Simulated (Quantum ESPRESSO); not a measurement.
# SiC (Moissanite 3C): zone-centre phonons, part 2 of 2

Which modes does SiC (Moissanite 3C) have at the zone centre?

Quantum ESPRESSO 7.5; DFT LDA, scalar-relativistic, plane waves, PseudoDojo norm-conserving pseudopotentials.

So far. Step 2 (A first look): A gap of 1.3 eV opens on this mesh, so the crystal is taken as an insulator; the start stands at -4.9 GPa. Step 4 (Self-consistent run for the response): The cell stands at 0.0060 GPa, close enough for phonons. The relaxed cell has a = 4.326 Å (conventional setting).

### 5. Linear response at Γ

At q = 0 one unit cell holds all displacements; symmetry groups them into irreducible representations that are solved one by one. The response to a field gives ε∞ and the Born charges, which polar modes need.

ph.in reads:

```
phonons
 &inputph
    prefix='x',
    outdir='./tmp',
    fildyn='g.dyn',
    tr2_ph=1.0d-18,
    epsil=.true.,
 /
0.000000000000 0.000000000000 0.000000000000
```

On the command line:

```console
OMP_NUM_THREADS=1 mpirun -n 4 ph.x -nk 4 -in ph.in > ph.out
```

The log of the run:

```text
[banners, grids, parts of the stress and lines that vanish by symmetry left out]
[banner, memory and clock lines left out]
Program PHONON v.7.5

     ./tmp/x.save/

     IMPORTANT: XC functional enforced from input :
     Exchange-correlation= PW
                           (   1   4   0   0   0   0   0)
     Any further DFT definition will be discarded
     Please, verify this is what you really want

     G-vector sticks info

     Reading collected, re-writing distributed wavefunctions in ./tmp/

     Number and degeneracy of irreps per q-point
       N         xq(1)         xq(2)         xq(3)   N irreps
       1   0.000000000   0.000000000   0.000000000       2
        3   3

     Calculation of q =    0.0000000   0.0000000   0.0000000

     phonons

     bravais-lattice index     =            0
     lattice parameter (alat)  =       5.7799  a.u.
     unit-cell volume          =     136.5386 (a.u.)^3
     number of atoms/cell      =            2
     number of atomic types    =            2
     kinetic-energy cut-off    =      90.0000  Ry
     charge density cut-off    =     360.0000  Ry
     convergence threshold     =      1.0E-18
     beta                      =       0.7000
     number of iterations used =            4
     Exchange-correlation= PW
                           (   1   4   0   0   0   0   0)

     celldm(1)=    5.77994  celldm(2)=    0.00000  celldm(3)=    0.00000
     celldm(4)=    0.00000  celldm(5)=    0.00000  celldm(6)=    0.00000

     crystal axes: (cart. coord. in units of alat)
               a(1) = ( -0.7071  0.0000  0.7071 )
               a(2) = (  0.0000  0.7071  0.7071 )
               a(3) = ( -0.7071  0.7071  0.0000 )

     reciprocal axes: (cart. coord. in units 2 pi/alat)
               b(1) = ( -0.7071 -0.7071  0.7071 )
               b(2) = (  0.7071  0.7071  0.7071 )
               b(3) = ( -0.7071  0.7071 -0.7071 )

     Atoms inside the unit cell:

     Cartesian axes

     site n.  atom      mass           positions (alat units)
        1  Si     28.0850   tau(    1) = (    0.00000    0.00000    0.00000  )
        2  C      12.0110   tau(    2) = (   -0.35355    0.35355    0.35355  )

     Computing dynamical matrix for
                    q = (   0.0000000   0.0000000   0.0000000 )

     25 Sym.Ops. (with q -> -q+G )

     G cutoff =  304.6420  (  15665 G-vectors)     FFT grid: ( 36, 36, 36)
     number of k points=    72
                       cart. coord. in units 2pi/alat
        k(    1) = (   0.0000000   0.0000000   0.0000000), wk =   0.0011574
        k(    2) = (  -0.0589256   0.0589256  -0.0589256), wk =   0.0092593
        k(    3) = (  -0.1178511   0.1178511  -0.1178511), wk =   0.0092593
        [... further k-points left out ...]

     PseudoPot. # 1 for Si read from file:
     ./pseudo/Si.upf
     Pseudo is Norm-conserving + core correction, Zval =  4.0
     Using radial grid of 1510 points,  6 beta functions with:
                l(1) =   0
                l(2) =   0
                l(3) =   1
                l(4) =   1
                l(5) =   2
                l(6) =   2

     PseudoPot. # 2 for C  read from file:
     ./pseudo/C.upf
     Pseudo is Norm-conserving + core correction, Zval =  4.0
     Using radial grid of 1234 points,  4 beta functions with:
                l(1) =   0
                l(2) =   0
                l(3) =   1
                l(4) =   1

     Mode symmetry, T_d (-43m)  point group:

     Electric field:
     Dielectric constant
     Born effective charges as d Force / d E

     Atomic displacements:
     There are    2 irreducible representations

     Representation     1      3 modes -  To be done

     Representation     2      3 modes -  To be done

     Alpha used in Ewald sum =   2.8000

     Electric Fields Calculation

      iter #   1   av.it.:   6.8
      thresh= 1.000E-02 alpha_mix =  0.700 |ddv_scf|^2 =  7.689E-08

      iter #   2   av.it.:  11.5
      thresh= 2.773E-05 alpha_mix =  0.700 |ddv_scf|^2 =  7.599E-10

      iter #   3   av.it.:  11.8
      thresh= 2.757E-06 alpha_mix =  0.700 |ddv_scf|^2 =  4.045E-11

      iter #   4   av.it.:  11.9
      thresh= 6.360E-07 alpha_mix =  0.700 |ddv_scf|^2 =  2.774E-13

      iter #   5   av.it.:  11.2
      thresh= 5.267E-08 alpha_mix =  0.700 |ddv_scf|^2 =  3.791E-15

      iter #   6   av.it.:  11.1
      thresh= 6.157E-09 alpha_mix =  0.700 |ddv_scf|^2 =  5.979E-17

      iter #   7   av.it.:  11.7
      thresh= 7.732E-10 alpha_mix =  0.700 |ddv_scf|^2 =  1.743E-20

     End of electric fields calculation

          Dielectric constant in cartesian axis

          (       6.878850855      -0.000000000      -0.000000000 )
          (       0.000000000       6.878850855       0.000000000 )
          (      -0.000000000      -0.000000000       6.878850855 )

          Effective charges (d Force / dE) in cartesian axis without acoustic sum rule applied (asr)

           atom    1  Si    Mean Z*:        2.72195
      Ex  (        2.72195        0.00000        0.00000 )
      Ey  (        0.00000        2.72195       -0.00000 )
      Ez  (        0.00000       -0.00000        2.72195 )
           atom    2  C     Mean Z*:       -2.72347
      Ex  (       -2.72347        0.00000       -0.00000 )
      Ey  (        0.00000       -2.72347       -0.00000 )
      Ez  (       -0.00000       -0.00000       -2.72347 )

          Effective charges Sum: Mean:       -0.00151
             -0.00151        0.00000       -0.00000
              0.00000       -0.00151       -0.00000
             -0.00000       -0.00000       -0.00151

          Effective charges (d Force / dE) in cartesian axis with asr applied:
           atom    1  Si    Mean Z*:        2.72271
      E*x (        2.72271       -0.00000        0.00000 )
      E*y (       -0.00000        2.72271        0.00000 )
      E*z (        0.00000        0.00000        2.72271 )
           atom    2  C     Mean Z*:       -2.72271
      E*x (       -2.72271        0.00000       -0.00000 )
      E*y (        0.00000       -2.72271       -0.00000 )
      E*z (       -0.00000       -0.00000       -2.72271 )

     Representation #   1 modes #   1   2   3

     Self-consistent Calculation

      iter #   1   av.it.:   7.3
      thresh= 1.000E-02 alpha_mix =  0.700 |ddv_scf|^2 =  2.144E-07

      iter #   2   av.it.:  11.8
      thresh= 4.631E-05 alpha_mix =  0.700 |ddv_scf|^2 =  2.194E-09

      iter #   3   av.it.:  12.0
      thresh= 4.684E-06 alpha_mix =  0.700 |ddv_scf|^2 =  4.774E-11

      iter #   4   av.it.:  12.1
      thresh= 6.909E-07 alpha_mix =  0.700 |ddv_scf|^2 =  2.469E-13

      iter #   5   av.it.:  11.6
      thresh= 4.969E-08 alpha_mix =  0.700 |ddv_scf|^2 =  5.016E-15

      iter #   6   av.it.:  11.8
      thresh= 7.083E-09 alpha_mix =  0.700 |ddv_scf|^2 =  2.769E-17

      iter #   7   av.it.:  11.7
      thresh= 5.262E-10 alpha_mix =  0.700 |ddv_scf|^2 =  1.653E-19

     End of self-consistent calculation

     Convergence has been achieved

     Representation #   2 modes #   4   5   6

     Self-consistent Calculation

      iter #   1   av.it.:   5.9
      thresh= 1.000E-02 alpha_mix =  0.700 |ddv_scf|^2 =  6.230E-09

      iter #   2   av.it.:  11.8
      thresh= 7.893E-06 alpha_mix =  0.700 |ddv_scf|^2 =  2.873E-10

      iter #   3   av.it.:  11.7
      thresh= 1.695E-06 alpha_mix =  0.700 |ddv_scf|^2 =  1.031E-11

      iter #   4   av.it.:  11.9
      thresh= 3.212E-07 alpha_mix =  0.700 |ddv_scf|^2 =  6.694E-14

      iter #   5   av.it.:  12.0
      thresh= 2.587E-08 alpha_mix =  0.700 |ddv_scf|^2 =  1.741E-15

      iter #   6   av.it.:  12.2
      thresh= 4.172E-09 alpha_mix =  0.700 |ddv_scf|^2 =  5.129E-18

      iter #   7   av.it.:  11.8
      thresh= 2.265E-10 alpha_mix =  0.700 |ddv_scf|^2 =  1.599E-19

     End of self-consistent calculation

     Convergence has been achieved

     Number of q in the star =    1
     List of q in the star:
          1   0.000000000   0.000000000   0.000000000

          Dielectric constant in cartesian axis

          (       6.878850855      -0.000000000      -0.000000000 )
          (       0.000000000       6.878850855       0.000000000 )
          (      -0.000000000      -0.000000000       6.878850855 )

          Effective charges (d Force / dE) in cartesian axis without acoustic sum rule applied (asr)

           atom    1  Si    Mean Z*:        2.72195
      Ex  (        2.72195        0.00000        0.00000 )
      Ey  (        0.00000        2.72195       -0.00000 )
      Ez  (        0.00000       -0.00000        2.72195 )
           atom    2  C     Mean Z*:       -2.72347
      Ex  (       -2.72347        0.00000       -0.00000 )
      Ey  (        0.00000       -2.72347       -0.00000 )
      Ez  (       -0.00000       -0.00000       -2.72347 )

          Effective charges Sum: Mean:       -0.00151
             -0.00151        0.00000       -0.00000
              0.00000       -0.00151       -0.00000
             -0.00000       -0.00000       -0.00151

          Effective charges (d Force / dE) in cartesian axis with asr applied:
           atom    1  Si    Mean Z*:        2.72271
      E*x (        2.72271       -0.00000        0.00000 )
      E*y (       -0.00000        2.72271        0.00000 )
      E*z (        0.00000        0.00000        2.72271 )
           atom    2  C     Mean Z*:       -2.72271
      E*x (       -2.72271        0.00000       -0.00000 )
      E*y (        0.00000       -2.72271       -0.00000 )
      E*z (       -0.00000       -0.00000       -2.72271 )

     Diagonalizing the dynamical matrix

     q = (    0.000000000   0.000000000   0.000000000 )

 **************************************************************************
     freq (    1) =      -0.028412 [THz] =      -0.947737 [cm-1]
     freq (    2) =      -0.028412 [THz] =      -0.947737 [cm-1]
     freq (    3) =      -0.028412 [THz] =      -0.947737 [cm-1]
     freq (    4) =      23.926420 [THz] =     798.099477 [cm-1]
     freq (    5) =      23.926420 [THz] =     798.099477 [cm-1]
     freq (    6) =      23.926420 [THz] =     798.099477 [cm-1]
 **************************************************************************

     Mode symmetry, T_d (-43m)  point group:

     freq (   1-   3) =         -0.9  [cm-1]   --> T_2  G_15 P_4   I+R
     freq (   4-   6) =        798.1  [cm-1]   --> T_2  G_15 P_4   I+R
```

Run time: 64 s. Hardware: 4 MPI ranks of Arm Neoverse V1, shared host.

Numbers from this step:

```
miss of the charge sum rule                                       : 0.001520 e
largest acoustic frequency at the zone centre before the sum rule : -0.95 cm⁻¹
highest optical zone-centre mode (no LO-TO term)                  : 798.1 cm⁻¹
lowest optical zone-centre mode                                   : 798.1 cm⁻¹
mean high-frequency dielectric constant                           : 6.879
largest Born charge in size (third of the trace)                  : 2.724 e
```

Born charge (rows field, columns displacement), before the sum rule (e), principal values of the symmetric part by kind of site:

| atom | atoms with these values | low | middle | high | mean |
| --- | --- | --- | --- | --- | --- |
| Si1 | 1 | 2.72 | 2.72 | 2.72 | 2.72 |
| C2 | 1 | -2.72 | -2.72 | -2.72 | -2.72 |

In full for C2:

```
-2.72  0.00  0.00
 0.00 -2.72  0.00
 0.00  0.00 -2.72
```

High-frequency dielectric tensor:

```
6.88 0.00 0.00
0.00 6.88 0.00
0.00 0.00 6.88
```

The acoustic modes at Γ come out as far as 0.9 cm⁻¹ from zero, where they should vanish, a small numerical error; the Born charges miss their sum rule by 0.0015 e, which is good.

### 6. Zone-centre analysis

A rigid shift of the crystal must cost nothing, but grids and finite bases break this; the acoustic sum rule is imposed before the matrix is diagonalised again. With Born charges the intensities follow, and the static dielectric tensor.

dynmat.in reads:

```
 &input
    fildyn='g.dyn',
    asr='simple',
    fileig='dynmat.eig',
    lperm=.true.,
 /
```

On the command line:

```console
dynmat.x -in dynmat.in > dynmat.out
```

The log of the run:

```text
[banner, memory and clock lines left out]
Program DYNMAT v.7.5

     Reading Dynamical Matrix from file g.dyn
     ...Force constants read
     ...epsilon and Z* read
     A direction for q was not specified:TO-LO splitting will be absent

     Polarizability (A^3 units)
     multiply by 0.337882 for Clausius-Mossotti correction
         9.465455    0.000000   -0.000000
        -0.000000    9.465455   -0.000000
        -0.000000    0.000000    9.465455

     IR activities are in (D/A)^2/amu units

# mode   [cm-1]    [THz]      IR
    1      0.00    0.0000    0.0000
    2      0.00    0.0000    0.0000
    3      0.00    0.0000    0.0000
    4    798.10   23.9265   20.3291
    5    798.10   23.9265   20.3291
    6    798.10   23.9265   20.3291

Electronic dielectric permittivity tensor (relative, adimensional)
         6.878851    0.000000   -0.000000
        -0.000000    6.878851   -0.000000
        -0.000000    0.000000    6.878851

 ... with zone-center polar mode contributions
        10.243174    0.000000    0.000000
         0.000000   10.243174    0.000000
         0.000000    0.000000   10.243174
```

Wall time 0.46 s (1 thread).

Read from the output:

| Property | Result |
| --- | --- |
| mean static dielectric constant | 10.24 |

Unit eigenvectors of the mass-weighted matrix after the sum rule; no LO-TO term. Modes at Γ, with each element's share of the kinetic energy:

| mode | frequency (cm⁻¹) | symmetry | Si % | C % |
| --- | --- | --- | --- | --- |
| 1 | 0.0 | acoustic | 70 | 30 |
| 2 | 0.0 | acoustic | 70 | 30 |
| 3 | 0.0 | acoustic | 70 | 30 |
| 4 | 798.1 | T2 | 30 | 70 |
| 5 | 798.1 | T2 | 30 | 70 |
| 6 | 798.1 | T2 | 30 | 70 |

Displacements in mode 6 (798.1 cm⁻¹), the largest set to 1:
```
Si1 -0.43  0.00  0.00
C2   1.00  0.00  0.00
```

Degenerate modes summed, no LO-TO term. Lines of the infrared spectrum (strongest = 100):

| position (cm⁻¹) | lines merged | label | IR intensity, relative |
| --- | --- | --- | --- |
| 798 | 3 | T2 | 100 |

Static dielectric tensor (ions relaxed, fixed cell):

```
10.24  0.00  0.00
 0.00 10.24  0.00
 0.00  0.00 10.24
```

The rule moves no optical mode by more than 0.1 cm⁻¹.

### 7. The LO-TO splitting (1 0 0)

A longitudinal polar mode sets up a macroscopic field that stiffens it; the term hangs on the direction from which q goes to zero.

dynmat.in reads:

```
 &input
    fildyn='g.dyn',
    asr='simple',
    fileig='dynmat.eig',
    q(1)=1.0,
    q(2)=0.0,
    q(3)=0.0,
 /
```

On the command line:

```console
dynmat.x -in dynmat.in > dynmat.out
```

The log of the run:

```text
[banner, memory and clock lines left out]
Program DYNMAT v.7.5

     Reading Dynamical Matrix from file g.dyn
     ...Force constants read
     ...epsilon and Z* read

     Polarizability (A^3 units)
     multiply by 0.337882 for Clausius-Mossotti correction
         9.465455    0.000000   -0.000000
        -0.000000    9.465455   -0.000000
        -0.000000    0.000000    9.465455

     IR activities are in (D/A)^2/amu units

# mode   [cm-1]    [THz]      IR
    1     -0.00   -0.0000    0.0000
    2      0.00    0.0000    0.0000
    3      0.00    0.0000    0.0000
    4    798.10   23.9265   20.3291
    5    798.10   23.9265   20.3291
    6    973.91   29.1970   20.3291
```

Run time: 0.45 s. Hardware: 1 thread.

Numbers from this step:

```yaml
highest_mode_moved_by_the_lo_to_term: 973.9 cm⁻¹
```

Zone-centre frequencies as printed; negative means imaginary. Modes:

| mode | frequency (cm⁻¹) |
| --- | --- |
| 1 | 0 |
| 2 | 0 |
| 3 | 0 |
| 4 | 798.1 |
| 5 | 798.1 |
| 6 | 973.9 |

The field moves one mode, from 798 to 974 cm⁻¹; the others stay.

### 8. What came out

- space group after relaxation: F-43m
- volume per atom: 10.1 Å³
- gap on the k-mesh: 1.31 eV
- highest optical zone-centre mode (no LO-TO term): 798.1 cm⁻¹
- highest mode moved by the LO-TO term: 973.9 cm⁻¹
- mean high-frequency dielectric constant: 6.88
- largest Born charge in size (third of the trace): 2.72 e
- mean static dielectric constant: 10.2
- imaginary optical modes at the zone centre (no q mesh in this session): none

At the LDA level the optical modes of SiC (Moissanite 3C) at the zone centre (no LO-TO term) lie at 798 cm⁻¹. Along the directions run, the highest mode that the macroscopic field moves lies at 974 cm⁻¹. Lattice motion raises the mean dielectric constant from 6.879 to 10.24. The Lyddane-Sachs-Teller relation holds: (ωLO/ωTO)² is 1.49 and ε₀/ε∞ is 1.49. These are harmonic frequencies at zero temperature: anharmonic shifts and linewidths and thermal expansion are left out.

Calculation against experiment:

```
                                    quantity  measured  LDA PseudoDojo norm-conserving, Quantum ESPRESSO
                      lattice constant a (Å)     4.357                                    4.326 (-0.7 %)
                     ε∞ (mean of the tensor)      6.49                                     6.88 (+6.0 %)
Raman mode, TO at Gamma (degenerate … (cm⁻¹)       796                                      798 (+0.3 %)
           infrared mode, TO at Gamma (cm⁻¹)     797.5                                      798 (+0.1 %)
```

Measured values from arxiv:1210.3244 (2012), arxiv:astro-ph/9903031 (1999), arxiv:cond-mat/0701342 (2007) and arxiv:0803.1210 (2008).

How well it matches: The lattice constant a is off by -0.7 %: fair agreement. The ε∞ is off by +6.0 %: good agreement. The Raman mode is off by +0.3 %: good agreement. The infrared mode is off by +0.1 %: good agreement. The grades are ours: good and fair within 0.7 and 1.5 % for the lattice constant a, 7 and 18 % for the ε∞, 3 and 7 % for the Raman mode and 3 and 7 % for the infrared mode. For lattice constants, Raman mode and infrared mode the calculation has a static lattice, without zero-point motion or thermal expansion (measured at up to 300 K).

[Host names and launcher messages were left out of these logs when they were recorded.]

[Logs are printed without paths, hosts, clocks, repeated set-up lines and the standing remarks that a program may print on its own settings, such as how far it seeks lower states.]

[Hosts, paths, dates, database ids (printed as entryN), source tags and the programs' standing remarks are cut or masked in the printed files.]
